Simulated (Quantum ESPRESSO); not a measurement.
```
! title: Dielectric function and optical constants of KBr
! method: DFT, PBE, plane waves with norm-conserving potentials (PseudoDojo), scalar-relativistic, independent-particle optical response without local fields and without the non-local commutator (and 2 further levels or steps)
! program: Quantum ESPRESSO 7.5
! settings of one run: response mesh 9×9×9, line width 0.2 eV, cutoff 70 Ry
! cost: 4 runs, 7.1 min in all on 4 MPI ranks of Arm Neoverse V2, shared host (the runs of this entry)
! notes: Excitons and phonon-assisted transitions are missing, and so are local fields; PBE gaps are as a rule too small, which pulls the onset down and ε∞ up. epsilon.x leaves out the commutator of the non-local potential, so its intensities are off, as a rule too high.
! electronic dielectric constant ε∞, mean over x, y and z (by symmetry where fewer were run) (independent particles): 2.89
! main peak of Im epsilon, first axis: 6.88 eV
! centre of weight of the strongest loss peak in the window, first axis: 11.5 eV
CELL_PARAMETERS angstrom
0.00000 3.30000 3.30000
3.30000 0.00000 3.30000
3.30000 3.30000 0.00000
ATOMIC_POSITIONS crystal
Br 0.50000 0.50000 0.50000
K 0.00000 0.00000 0.00000
```

[Machine, clock, banner and «Message from routine» lines are left out of the logs.]

[Logs are printed without paths, hosts, clocks, repeated set-up lines and the standing remarks that a program may print on its own settings, such as how far it seeks lower states.]

[Hosts, paths, dates, database ids (printed as entryN), source tags and the programs' standing remarks are cut or masked in the printed files.]
